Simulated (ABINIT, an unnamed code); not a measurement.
# A GW run on CaO2 (I4/mmm) in ABINIT, with inputs changed, part 2 of 2

A base run on CaO2 (I4/mmm), then changed inputs.

ABINIT 10.8.3; PBEsol and many-body steps on it, plane waves. Known limits of the many-body steps: not at the basis limit; coarse k mesh.

So far. Step 2 (Screening, 4×4×4 mesh, 34 bands, screening to 114.3 eV): Local fields lower ε∞ by 7 %. On a Γ-centred mesh this coarse the value itself is usually too large, while a short band sum pulls it down. Step 3 (Base): The gap on the mesh goes from 2.93 eV to 5.81 eV, a correction of +2.87 eV.

### Step 4. Smaller part of the screening matrix

Level of this step: G0W0 on PBEsol, plane waves, norm-conserving pseudopotentials (ABINIT).

File run.abi:

```
acell 3*1.0 Angstrom
rprim 
  -1.640122151100 1.640122151100 3.357568460000
  1.640122151100 -1.640122151100 3.357568460000
  1.640122151100 1.640122151100 -3.357568460000
ntypat 2
znucl 20 8
natom 3
typat 1 2 2
xred 
  0.500000000000 0.500000000000 0.000000000000
  0.887950980000 0.887950980000 0.000000000000
  0.112049020000 0.112049020000 0.000000000000
pp_dirpath "pseudos"
pseudos "Ca.upf, O.upf"
ecut 36
ngkpt 4 4 4
nshiftk 1
shiftk 0 0 0
kptopt 1
chksymbreak 0
istwfk *1
occopt 1
irdwfk 1
optdriver 4
nband 34
gwcalctyp 0
ecutsigx 36
symsigma 1
nkptgw 3
kptgw 
  0.5000000000 0.5000000000 0.5000000000
  -0.2500000000 -0.2500000000 0.2500000000
  0.0000000000 0.0000000000 0.0000000000
bdgw 
  10 13
  10 13
  10 13
ecuteps 1.1
irdscr 1
ppmodel 1
indata_prefix "in"
outdata_prefix "out"
tmpdata_prefix "tmp"
```

The run is started by

```bash
OMP_NUM_THREADS=1 mpirun -n 4 abinit run.abi > log
```

Log:

```text
.Version 10.8.3 of ABINIT. v10.8.2 released Aug 2026.

 Symmetries : space group I4/m m m (#139); Bravais tI (body-center tetrag.)
[... echo of the input left out ...]
== DATASET  1 ==================================================================
-   mpi_nproc: 4, omp_nthreads: 1 (-1 if OMP is not activated)

--- !DatasetInfo
iteration_state: {dtset: 1, }
dimensions: {natom: 3, nkpt: 13, mband: 34, nsppol: 1, nspinor: 1, nspden: 1, mpw: 2540, }
cutoff_energies: {ecut:  36.0, pawecutdg:  -1.0, }
electrons: {nelect:   2.20000000E+01, charge:   0.00000000E+00, occopt:   1.00000000E+00, tsmear:   1.00000000E-02, }

 SIGMA: Calculation of the GW corrections

 Based on a program developped by R.W. Godby, V. Olevano, G. Onida, and L. Reining.
 Incorporated in ABINIT by V. Olevano, G.-M. Rignanese, and M. Torrent.
.Using double precision arithmetic ; gwpc =  8

[... cell and pseudopotentials left out ...]
--------------------------------------------------------------------------------

 ==== K-mesh for the wavefunctions ====
 Number of points in the irreducible wedge :    13
[... list of points left out ...]
 Together with 16 symmetry operations and time-reversal symmetry
 yields    64 points in the full Brillouin Zone.

 ==== Q-mesh for screening function ====
 Number of points in the irreducible wedge :    13
[... list of points left out ...]
 Together with 16 symmetry operations and time-reversal symmetry
 yields    64 points in the full Brillouin Zone.

 vcoul_init : cutoff-mode = AUXILIARY_FUNCTION
 q-points for optical limit:   1
     1)      0.000010    0.000020    0.000030
 setmesh: FFT mesh size selected  =   120x  120x  120
          total number of points  =      1728000

 Number of electrons calculated from density =   22.0000; Expected =   22.0000
[...]
number of plane-waves for wavefunctions          2525
 number of bands                                    34
 number of q-points in IBZ                          13
 number of frequencies                               2
 number of real frequencies                          1
 number of imag frequencies                          1

 matrix elements of self-energy operator (all in [eV])

 Perturbative Calculation

--- !SelfEnergy_ee
iteration_state: {dtset: 1, }
kpoint     : [   0.500,    0.500,    0.500, ]
spin       : 1
KS_gap     :    2.936
QP_gap     :    6.854
Delta_QP_KS:    3.919
data: !SigmaeeData |
     Band     E0 <VxcDFT>   SigX SigC(E0)      Z dSigC/dE  Sig(E)    E-E0       E
       10   5.158 -20.226 -25.887   3.855   0.845  -0.184 -21.751  -1.525   3.633
       11   5.158 -20.226 -25.887   3.855   0.845  -0.184 -21.751  -1.525   3.633
       12   8.094 -17.996 -11.681  -3.489   0.847  -0.181 -15.603   2.393  10.487
[...]
--- !SelfEnergy_ee
iteration_state: {dtset: 1, }
kpoint     : [  -0.250,   -0.250,    0.250, ]
spin       : 1
KS_gap     :    3.467
QP_gap     :    7.527
Delta_QP_KS:    4.060
data: !SigmaeeData |
     Band     E0 <VxcDFT>   SigX SigC(E0)      Z dSigC/dE  Sig(E)    E-E0       E
[...]
--- !SelfEnergy_ee
iteration_state: {dtset: 1, }
kpoint     : [   0.000,    0.000,    0.000, ]
spin       : 1
KS_gap     :    4.770
QP_gap     :    9.065
Delta_QP_KS:    4.295
data: !SigmaeeData |
     Band     E0 <VxcDFT>   SigX SigC(E0)      Z dSigC/dE  Sig(E)    E-E0       E
[...]
12   8.788 -13.094  -6.455  -3.604   0.865  -0.156 -10.468   2.626  11.415
       13   9.572 -20.399 -12.835  -3.762   0.837  -0.195 -17.218   3.181  12.753

== END DATASET(S) ==============================================================
================================================================================

 -outvars: echo values of variables after computation  --------
           etotal      0.0000000000E+00
            nband          34
             nkpt          13
          spgroup         139
 [... the other variables as echoed above ...]

 Calculation completed.
```

This step gave:

```
G0W0 gap on the points computed              : 6.854 eV
starting gap on the mesh                     : 2.935 eV
k of the valence top                         : 0.5, 0.5, 0.5
k of the conduction bottom                   : 0.5, 0.5, 0.5
Z at the valence top                         : 0.845
Z at the conduction bottom                   : 0.847
least direct G0W0 gap on the computed points : 6.854 eV
```

### Step 5. Unknown plasmon-pole model

run.abi, as its differences from that of step 4:

```diff
@@ -38,5 +38,5 @@
   10 13
-ecuteps 1.1
+ecuteps 4.2
 irdscr 1
-ppmodel 1
+ppmodel 7
 indata_prefix "in"
```

Log:

```text
.Version 10.8.3 of ABINIT. v10.8.2 released Aug 2026.

 Symmetries : space group I4/m m m (#139); Bravais tI (body-center tetrag.)
================================================================================
 Values of the parameters that define the memory need of the present run
     intxc =       0    ionmov =       0      iscf =       7    lmnmax =       6
     lnmax =       6     mgfft =      45  mpssoang =       3    mqgrid =    3001
     natom =       3  nloc_mem =       1    nspden =       1   nspinor =       1
    nsppol =       1      nsym =      16    n1xccc =    2501    ntypat =       2
    occopt =       1   xclevel =       2
-    mband =          34        mffmem =           1         mkmem =           4
       mpw =        2540          nfft =       91125          nkpt =          13
================================================================================
  Rough estimation (10% accuracy) of disk space for files :
================================================================================

--------------------------------------------------------------------------------
------------- Echo of variables that govern the present computation ------------
--------------------------------------------------------------------------------
 -outvars: echo values of preprocessed input variables --------
            acell      1.8897261259E+00  1.8897261259E+00  1.8897261259E+00 Bohr

             bdgw          10      13      10      13      10      13
      chksymbreak           0
             ecut      3.60000000E+01 Hartree
          ecuteps      4.20000000E+00 Hartree
         ecutsigx      3.60000000E+01 Hartree
          ecutwfn      3.60000000E+01 Hartree
-          fftalg         312
           irdscr           1
           irdwfk           1

[...]
pspatm : epsatm=   12.46101000
         --- l  ekb(1:nproj) -->
[...]
pspatm: atomic psp has been read  and splines computed

- O Generated using ONCVPSP code by D. R. Hamann
-  8.00000   6.00000  180301                  znucl, zion, pspdat
12 -116133 2 -1 936                           pspcod,pspxc,lmax,lloc,mmax
     nproj     2     2     1
  pspatm : epsatm=    6.22910120
         --- l  ekb(1:nproj) -->
             0    6.050032    0.820363
             1   -4.739617   -1.153841
             2   -1.335834
 pspatm: atomic psp has been read  and splines computed

   5.48222673E+02                                ecore*ucvol(ha*bohr**3)
--------------------------------------------------------------------------------

 ==== K-mesh for the wavefunctions ====
 Number of points in the irreducible wedge :    13
 Reduced coordinates and weights :

     1)     0.00000000E+00  0.00000000E+00  0.00000000E+00       0.01563
     2)     2.50000000E-01  0.00000000E+00  0.00000000E+00       0.12500
     3)     5.00000000E-01  0.00000000E+00  0.00000000E+00       0.06250
[...]
Together with 16 symmetry operations and time-reversal symmetry
 yields    64 points in the full Brillouin Zone.

 ==== Q-mesh for screening function ====
 Number of points in the irreducible wedge :    13
 Reduced coordinates and weights :

[...]
12)    -2.50000000E-01 -2.50000000E-01  2.50000000E-01       0.03125
    13)     5.00000000E-01  5.00000000E-01  5.00000000E-01       0.01563

 Together with 16 symmetry operations and time-reversal symmetry
 yields    64 points in the full Brillouin Zone.

 vcoul_init : cutoff-mode = AUXILIARY_FUNCTION
 q-points for optical limit:   1
     1)      0.000010    0.000020    0.000030
 setmesh: FFT mesh size selected  =   120x  120x  120
          total number of points  =      1728000

 Number of electrons calculated from density =   22.0000; Expected =   22.0000
 average of density, n =  0.090238
 r_s =    1.3831
 omega_plasma =   28.9768 [eV]

--- !BUG
message: |
    Wrong ppm%model: 7

--- !BUG
message: |
    Wrong ppm%model: 7

--- from the log ---
Wrong ppm%model: 7
```

The run stopped with an error.

The program's words: Wrong ppm%model: 7

The fault put into this input: unknown plasmon-pole model.

### Step 6. Side by side

```
                                 run   mesh  bands  screening cutoff (eV)  DFT gap (eV)  gap on the mesh (eV)  direct (eV)  ε∞ used
                                base  4×4×4     34                  114.3         2.935                 5.807        5.807     3.33
smaller part of the screening matrix  4×4×4     34                   29.9         2.935                 6.854        6.854     3.33
```

### Step 7. What came out

```yaml
base: 5.807 eV
smaller_part_of_the_screening_matrix: 6.854 eV
known_limits: not at the basis limit; coarse k mesh
```

What this shows: Smaller part of the screening matrix: +1.047 eV against base (keys changed: ecuteps). Bands and cutoff are finite, so the gap is not at the basis limit. The miss can reach some tenths of an eV and take either sign; the mesh is an error of its own. In the G0W0 runs levels were corrected at 3 k points alone, so a gap called «on the mesh» is the least over those, and an edge elsewhere would be missed. A denser mesh or path gives a starting gap of 2.76 eV: the GW mesh misses a band edge, so its gaps are not the fundamental one. The 4×4×4 mesh is coarse for this cell, which bears on the long-range parts of exchange and screening.

[Paths, hosts, dates, memory and timing lines, banners, echoed tables and standing remarks are left out of the program output.]

[Logs are printed without paths, hosts, clocks, repeated set-up lines and the standing remarks that a program may print on its own settings, such as how far it seeks lower states.]

[Runs of the session that timed out or met a known fault of the program may be left out.]

[Hosts, paths, dates, database ids (printed as entryN), source tags and the programs' standing remarks are cut or masked in the printed files.]

[G0W0 gaps are taken among the corrected bands and points alone; a level outside them can change the order at an edge.]

[Where the unnamed code stands beside ABINIT at settings called matched, ABINIT's density can come from a denser mesh and the files from another edition; pairs whose starting gaps differed by over 0.03 eV were left out, so agreement reads better than it is.]
